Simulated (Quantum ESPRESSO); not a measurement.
# Bands by layer and vacuum level of monolayer GaS, strain +3 %, part 2 of 5

Aim: the bands that angle-resolved photoemission would see on monolayer GaS, strain +3 %, and the vacuum level.

Quantum ESPRESSO 7.5; DFT, PBEsol, plane waves, ultrasoft GBRV pseudopotentials, scalar-relativistic.

So far: The structure; Projected DOS and spectra.

## Step 3: Relaxation

System of this step: GaS. The cell holds 4 atoms: 2 S and 2 Ga. Cell: a = 3.693 Å, b = 3.693 Å, c = 19.650 Å, α = 90.0°, β = 90.0°, γ = 120.0°. It derives from GaS. How the cell was made: sheets cut from a layered crystal; 1 sheet; biaxial strain (%): 3. Regions: L1, 1 atom (1 S); L2, 1 atom (1 Ga); L3, 1 atom (1 Ga); rest, 1 atom (1 S). Vacuum lies along c.

Levels and vacuum steps follow bond lengths, so the atoms are relaxed first. A dispersion term is on.

Contents of relax.in:

```
&control
  calculation = 'relax'
  prefix = 'pes'
  outdir = './tmp'
  pseudo_dir = './pp'
  tprnfor = .true.
  nstep = 45
  forc_conv_thr = 0.00117
/
&system
  ibrav = 0
  nat = 4
  ntyp = 2
  ecutwfc = 40.0
  ecutrho = 200.0
  occupations = 'smearing'
  nbnd = 33
  smearing = 'fd'
  degauss = 0.00147
  vdw_corr = 'dft-d3'
  dftd3_version = 4
/
&electrons
  conv_thr = 2.4e-08
  mixing_beta = 0.3
  electron_maxstep = 120
  mixing_mode = 'local-TF'
/
&ions
/
ATOMIC_SPECIES
S 32.0600 s_pbesol_v1.4.uspp.F.UPF
Ga 69.7230 ga_pbesol_v1.4.uspp.F.UPF
CELL_PARAMETERS angstrom
 3.692550000 0.000000000 0.000000000
 -1.846275000 3.197842105 0.000000000
 0.000000000 0.000000000 19.650000000
ATOMIC_POSITIONS crystal
S 0.666666667 0.333333333 0.618320611
Ga 0.333333333 0.666666667 0.563104326
Ga 0.333333333 0.666666667 0.436895674
S 0.666666667 0.333333333 0.381679389
K_POINTS automatic
6 6 1 0 0 0
```

Command:

```sh
$ OMP_NUM_THREADS=1 mpirun -n 4 pw.x -nk 4 -in relax.in > relax.out
```

What it wrote:

```text
[banner, memory and clock lines left out]
Program PWSCF v.7.5 starts

          URL

     Message from routine setup:
     using ibrav=0 with symmetry is DISCOURAGED, use correct ibrav instead

     G-vector sticks info

     bravais-lattice index     =            0
     lattice parameter (alat)  =       6.9779  a.u.
     unit-cell volume          =    1565.8226 (a.u.)^3
     number of atoms/cell      =            4
     number of atomic types    =            2
     number of electrons       =        50.00
     number of Kohn-Sham states=           33
     kinetic-energy cutoff     =      40.0000  Ry
     charge density cutoff     =     200.0000  Ry
     scf convergence threshold =      2.4E-08
     mixing beta               =       0.3000
     number of iterations used =            8  local-TF  mixing
     energy convergence thresh.=      1.0E-04
     force convergence thresh. =      1.2E-03
     Exchange-correlation= SLA  PW   PSX  PSC
                           (   1   4  10   8   0   0   0)
     nstep                     =           45

     celldm(1)=   6.977908  celldm(2)=   0.000000  celldm(3)=   0.000000
     celldm(4)=   0.000000  celldm(5)=   0.000000  celldm(6)=   0.000000

     crystal axes: (cart. coord. in units of alat)
               a(1) = (   1.000000   0.000000   0.000000 )
               a(2) = (  -0.500000   0.866025   0.000000 )
               a(3) = (   0.000000   0.000000   5.321526 )

     reciprocal axes: (cart. coord. in units 2 pi/alat)
               b(1) = (  1.000000  0.577350 -0.000000 )
               b(2) = (  0.000000  1.154701  0.000000 )
               b(3) = (  0.000000 -0.000000  0.187916 )

     PseudoPot. # 1 for S  read from file:
     ./pp/s_pbesol_v1.4.uspp.F.UPF
     Pseudo is Ultrasoft + core correction, Zval =  6.0
     Generated by new atomic code, or converted to UPF format
     Using radial grid of  907 points,  6 beta functions with:
                l(1) =   0
                l(2) =   0
                l(3) =   1
                l(4) =   1
                l(5) =   2
                l(6) =   2
     Q(r) pseudized with  8 coefficients,  rinner =    1.300   1.300   1.300
                                                       1.300   1.300

     PseudoPot. # 2 for Ga read from file:
     ./pp/ga_pbesol_v1.4.uspp.F.UPF
     Pseudo is Ultrasoft + core correction, Zval = 19.0
     Generated by new atomic code, or converted to UPF format
     Using radial grid of  871 points,  6 beta functions with:
                l(1) =   0
                l(2) =   0
                l(3) =   1
                l(4) =   1
                l(5) =   2
                l(6) =   2
     Q(r) pseudized with  8 coefficients,  rinner =    1.250   1.250   1.250
                                                       1.250   1.250

     atomic species   valence    mass     pseudopotential
     S                 6.00    32.06000     S ( 1.00)
     Ga               19.00    69.72300     Ga( 1.00)

     12 Sym. Ops. (no inversion) found

   Cartesian axes

     site n.     atom                  positions (alat units)
         1        S      tau(   1) = (   0.5000000   0.2886751   3.2904091  )
         2        Ga     tau(   2) = (  -0.0000000   0.5773503   2.9965742  )
         3        Ga     tau(   3) = (  -0.0000000   0.5773503   2.3249516  )
         4        S      tau(   4) = (   0.5000000   0.2886751   2.0311167  )

     DFT-D3 Dispersion Correction (3-body terms):
       Reference C6 values for interpolation:

         atom   Coordination number   C6
         S          0.000           268.01
         S          0.995           261.99
         S          1.990           251.62
         Ga         0.000           967.50
         Ga         0.960           843.30
         Ga         1.931           515.75
         Ga         2.923           344.63

       Values used:

         atom   Coordination number  R0_AB[au]  C6      C8
         S          2.996            3.128    251.62  12327.26
         Ga         4.172            3.740    344.63  38742.76
         Ga         4.172            3.740    344.63  38742.76
         S          2.996            3.128    251.62  12327.26

         Molecular C6 ( Ry / a.u.^6 ) =      4729.62

     number of k points=     7  Fermi-Dirac smearing, width (Ry)=  0.0015
                       cart. coord. in units 2pi/alat
        k(    1) = (   0.0000000   0.0000000   0.0000000), wk =   0.0555556
        k(    2) = (   0.0000000   0.1924501   0.0000000), wk =   0.3333333
        k(    3) = (   0.0000000   0.3849002   0.0000000), wk =   0.3333333
        k(    4) = (   0.0000000  -0.5773503   0.0000000), wk =   0.1666667
        k(    5) = (   0.1666667   0.2886751   0.0000000), wk =   0.3333333
        k(    6) = (   0.1666667   0.4811252   0.0000000), wk =   0.6666667
        k(    7) = (   0.3333333   0.5773503   0.0000000), wk =   0.1111111

     Dense  grid:    74771 G-vectors     FFT dimensions: (  32,  32, 180)

     Smooth grid:    53423 G-vectors     FFT dimensions: (  30,  30, 150)

     Initial potential from superposition of free atoms

     starting charge      47.9999, renormalised to      50.0000

     negative rho (up, down):  2.246E-03 0.000E+00
     Starting wfcs are   32 randomized atomic wfcs +    1 random wfcs

     per-process dynamical memory:    60.9 Mb

     Self-consistent Calculation

     iteration #  1     ecut=    40.00 Ry     beta= 0.30
     Davidson diagonalization with overlap
     ethr =  1.00E-02,  avg # of iterations =  7.3

     negative rho (up, down):  5.025E-03 0.000E+00

     total energy              =    -878.62563817 Ry
     estimated scf accuracy    <       9.43824072 Ry

     iteration #  2     ecut=    40.00 Ry     beta= 0.30
     Davidson diagonalization with overlap
     ethr =  1.00E-02,  avg # of iterations =  1.6

     negative rho (up, down):  1.084E-02 0.000E+00

     total energy              =    -877.94079999 Ry
     estimated scf accuracy    <       2.82144473 Ry

     iteration #  3     ecut=    40.00 Ry     beta= 0.30
     Davidson diagonalization with overlap
     ethr =  5.64E-03,  avg # of iterations =  2.0

     negative rho (up, down):  2.053E-02 0.000E+00

     total energy              =    -878.14488599 Ry
     estimated scf accuracy    <       0.31348477 Ry

     iteration #  4     ecut=    40.00 Ry     beta= 0.30
     Davidson diagonalization with overlap
     ethr =  6.27E-04,  avg # of iterations =  5.3

     negative rho (up, down):  2.514E-02 0.000E+00

     total energy              =    -878.18645561 Ry
     estimated scf accuracy    <       0.15585113 Ry

[...]
k = 0.1667 0.4811 0.0000 (  6705 PWs)   bands (ev):

[...]
k = 0.3333 0.5774 0.0000 (  6717 PWs)   bands (ev):

[...]
7.1065

     the Fermi energy is    -0.5975 ev

!    total energy              =    -878.23537876 Ry
[...]
smearing contrib. (-TS)   =       0.00000000 Ry
     internal energy E=F+TS    =    -878.23537876 Ry

     The total energy is F=E-TS. E is the sum of the following terms:
     one-electron contribution =   -3166.69562171 Ry
     hartree contribution      =    1584.97934698 Ry
     xc contribution           =    -112.65147950 Ry
     ewald contribution        =     816.17930313 Ry
     DFT-D3 Dispersion         =      -0.04692765 Ry

     convergence has been achieved in  11 iterations

[...]
Forces acting on atoms (cartesian axes, Ry/au):

     atom    1 type  1   force =     0.00000000    0.00000000    0.00214341
     atom    2 type  2   force =     0.00000000    0.00000000   -0.00447521
     atom    3 type  2   force =    -0.00000000   -0.00000000    0.00447521
     atom    4 type  1   force =     0.00000000    0.00000000   -0.00214341

     Total force =     0.007017     Total SCF correction =     0.000090
     Energy error            =      1.2E-04 Ry
     Gradient error          =      4.5E-03 Ry/Bohr

     number of scf cycles    =   7
     number of bfgs steps    =   6

     energy             old  =    -878.2352590066 Ry
     energy             new  =    -878.2353787568 Ry

     CASE: energy            _new < energy            _old

     new trust radius        =       0.0089869101 bohr
     new conv_thr            =       0.0000000003 Ry

ATOMIC_POSITIONS (crystal)
S                0.6666666670        0.3333333330        0.6136670125
Ga               0.3333333330        0.6666666670        0.5618058025
Ga               0.3333333330        0.6666666670        0.4381941975
S                0.6666666670        0.3333333330        0.3863329875

     XML data file
     NEW-OLD atomic charge density approx. for the potential

[...]
per-process dynamical memory:    69.7 Mb

     Self-consistent Calculation

[...]
Threshold (ethr) on eigenvalues was too large:
     Diagonalizing with lowered threshold

[...]
total energy              =    -878.23542528 Ry
[...]
iteration #  4     ecut=    40.00 Ry     beta= 0.30
     Davidson diagonalization with overlap
     ethr =  4.12E-09,  avg # of iterations =  2.0

[...]
total energy              =    -878.23542494 Ry
     estimated scf accuracy    <       0.00000132 Ry

     iteration #  5     ecut=    40.00 Ry     beta= 0.30
     Davidson diagonalization with overlap
     ethr =  2.63E-09,  avg # of iterations =  2.0

     negative rho (up, down):  2.738E-04 0.000E+00

     total energy              =    -878.23542529 Ry
     estimated scf accuracy    <       0.00000022 Ry

     iteration #  6     ecut=    40.00 Ry     beta= 0.30
     Davidson diagonalization with overlap
     ethr =  4.32E-10,  avg # of iterations =  2.0

     negative rho (up, down):  3.046E-04 0.000E+00

     total energy              =    -878.23542541 Ry
     estimated scf accuracy    <       0.00000012 Ry

     iteration #  7     ecut=    40.00 Ry     beta= 0.30
     Davidson diagonalization with overlap
     ethr =  2.49E-10,  avg # of iterations =  2.0

     negative rho (up, down):  3.202E-04 0.000E+00

     total energy              =    -878.23542544 Ry
     estimated scf accuracy    <       0.00000003 Ry

     iteration #  8     ecut=    40.00 Ry     beta= 0.30
     Davidson diagonalization with overlap
     ethr =  5.98E-11,  avg # of iterations =  4.0

     negative rho (up, down):  3.372E-04 0.000E+00

     total energy              =    -878.23542544 Ry
     estimated scf accuracy    <       0.00000001 Ry

     iteration #  9     ecut=    40.00 Ry     beta= 0.30
     Davidson diagonalization with overlap
     ethr =  2.36E-11,  avg # of iterations =  2.7

     negative rho (up, down):  3.376E-04 0.000E+00

     total energy              =    -878.23542544 Ry
     estimated scf accuracy    <          1.5E-09 Ry

     iteration # 10     ecut=    40.00 Ry     beta= 0.30
     Davidson diagonalization with overlap
     ethr =  3.01E-12,  avg # of iterations =  2.9

     negative rho (up, down):  3.382E-04 0.000E+00

     total energy              =    -878.23542544 Ry
     estimated scf accuracy    <          6.5E-10 Ry

     iteration # 11     ecut=    40.00 Ry     beta= 0.30
     Davidson diagonalization with overlap
     ethr =  1.30E-12,  avg # of iterations =  2.0

     negative rho (up, down):  3.383E-04 0.000E+00

     End of self-consistent calculation

          k = 0.0000 0.0000 0.0000 (  6621 PWs)   bands (ev):

[...]
4.5680

          k = 0.0000 0.1925 0.0000 (  6622 PWs)   bands (ev):

[...]
5.5027

          k = 0.0000 0.3849 0.0000 (  6676 PWs)   bands (ev):

[...]
6.4823

          k = 0.0000-0.5774 0.0000 (  6708 PWs)   bands (ev):

[...]
7.2228

          k = 0.1667 0.2887 0.0000 (  6711 PWs)   bands (ev):

[...]
5.6643

          k = 0.1667 0.4811 0.0000 (  6705 PWs)   bands (ev):

   -95.0523 -95.0522 -95.0512 -95.0509 -95.0213 -95.0049 -15.9571 -15.8823
   -15.8034 -15.7191 -15.6572 -15.6065 -15.6048 -15.5260 -15.4954 -15.3749
   -13.3094 -13.1617  -8.2051  -7.2242  -5.0211  -4.5307  -4.2777  -3.2224
    -2.4575   1.4885   1.9461   3.3387   3.9023   3.9981   5.7811   6.6202
     6.6936

          k = 0.3333 0.5774 0.0000 (  6717 PWs)   bands (ev):

   -95.0522 -95.0522 -95.0511 -95.0511 -95.0214 -95.0050 -15.9619 -15.8925
   -15.8031 -15.7271 -15.6478 -15.6145 -15.6039 -15.5127 -15.5085 -15.3689
   -13.0512 -12.9398  -8.3075  -7.3239  -5.7751  -5.3468  -3.7610  -3.0536
    -2.9010   1.2693   2.3404   3.5293   4.4642   5.1610   6.0140   6.7861
     7.1016

     the Fermi energy is    -0.5987 ev

!    total energy              =    -878.23542544 Ry
     estimated scf accuracy    <          2.1E-11 Ry
     smearing contrib. (-TS)   =       0.00000000 Ry
     internal energy E=F+TS    =    -878.23542544 Ry

     The total energy is F=E-TS. E is the sum of the following terms:
     one-electron contribution =   -3169.69501089 Ry
     hartree contribution      =    1586.47197087 Ry
     xc contribution           =    -112.64985358 Ry
     ewald contribution        =     817.68440927 Ry
     DFT-D3 Dispersion         =      -0.04694110 Ry

     convergence has been achieved in  11 iterations

     negative rho (up, down):  3.383E-04 0.000E+00

     Forces acting on atoms (cartesian axes, Ry/au):

     atom    1 type  1   force =     0.00000000   -0.00000000    0.00071235
     atom    2 type  2   force =    -0.00000000   -0.00000000   -0.00054048
     atom    3 type  2   force =     0.00000000    0.00000000    0.00054048
     atom    4 type  1   force =     0.00000000    0.00000000   -0.00071235

     Total force =     0.001265     Total SCF correction =     0.000034
     Energy error            =      4.7E-05 Ry
     Gradient error          =      7.1E-04 Ry/Bohr

     bfgs converged in   8 scf cycles and   7 bfgs steps
     (criteria: energy <  1.0E-04 Ry, force <  1.2E-03 Ry/Bohr)

     End of BFGS Geometry Optimization

     Final energy             =    -878.2354254418 Ry

     File ./tmp/pes.bfgs deleted, as requested
Begin final coordinates

ATOMIC_POSITIONS (crystal)
S                0.6666666670        0.3333333330        0.6136670125
Ga               0.3333333330        0.6666666670        0.5618058025
Ga               0.3333333330        0.6666666670        0.4381941975
S                0.6666666670        0.3333333330        0.3863329875
End final coordinates

     XML data file, charge density, pseudopotentials, collected wavefunctions

                                        0.00s GPU  (     754 calls)
```

The job ended after 3.4 min (4 MPI ranks of Intel Xeon at 2.70GHz, shared host).

The steps of the relaxation:

| step | energy less that of the first step (eV) | largest force (eV/Å) |
| --- | --- | --- |
| 1 | 0.0000 | 0.4975 |
| 2 | -0.0097 | 0.3967 |
| 3 | -0.0175 | 0.3049 |
| 4 | -0.0262 | 0.1870 |
| 5 | -0.0344 | 0.2455 |
| 6 | -0.0385 | 0.2112 |
| 7 | -0.0401 | 0.1151 |
| 8 | -0.0407 | 0.0183 |

The atoms that moved most (Å):

| atom | dx | dy | dz | length |
| --- | --- | --- | --- | --- |
| S4 | 0.000 | 0.000 | 0.091 | 0.091 |
| S1 | 0.000 | 0.000 | -0.091 | 0.091 |
| Ga2 | 0.000 | 0.000 | -0.026 | 0.026 |
| Ga3 | 0.000 | 0.000 | 0.026 | 0.026 |

The relaxed structure:

```xyz
4
Lattice="3.6925 0.0000 0.0000 -1.8463 3.1978 0.0000 0.0000 0.0000 19.6500" Properties=species:S:1:pos:R:3
S     1.8463    1.0659   12.0586
Ga    0.0000    2.1319   11.0395
Ga    0.0000    2.1319    8.6105
S     1.8463    1.0659    7.5914
```

Numbers from this step:

```yaml
free_energy: -11949.0017 eV
fermi_energy: -0.5987 eV
gap_on_the_k_mesh: 1.815 eV
```

The relaxation ends 10 meV an atom lower, with a largest force of 0.018 eV/Å.

(Continued in part 3 of 5.)

[Logs are printed without paths, hosts, clocks, repeated set-up lines and the standing remarks that a program may print on its own settings, such as how far it seeks lower states.]

[Hosts, paths, dates, database ids (printed as entryN), source tags and the programs' standing remarks are cut or masked in the printed files.]

[Maps of the electrostatic potential energy from the unnamed code leave out the sawtooth potential of an applied field or a dipole correction, so their vacuum need not be flat; work functions include it.]
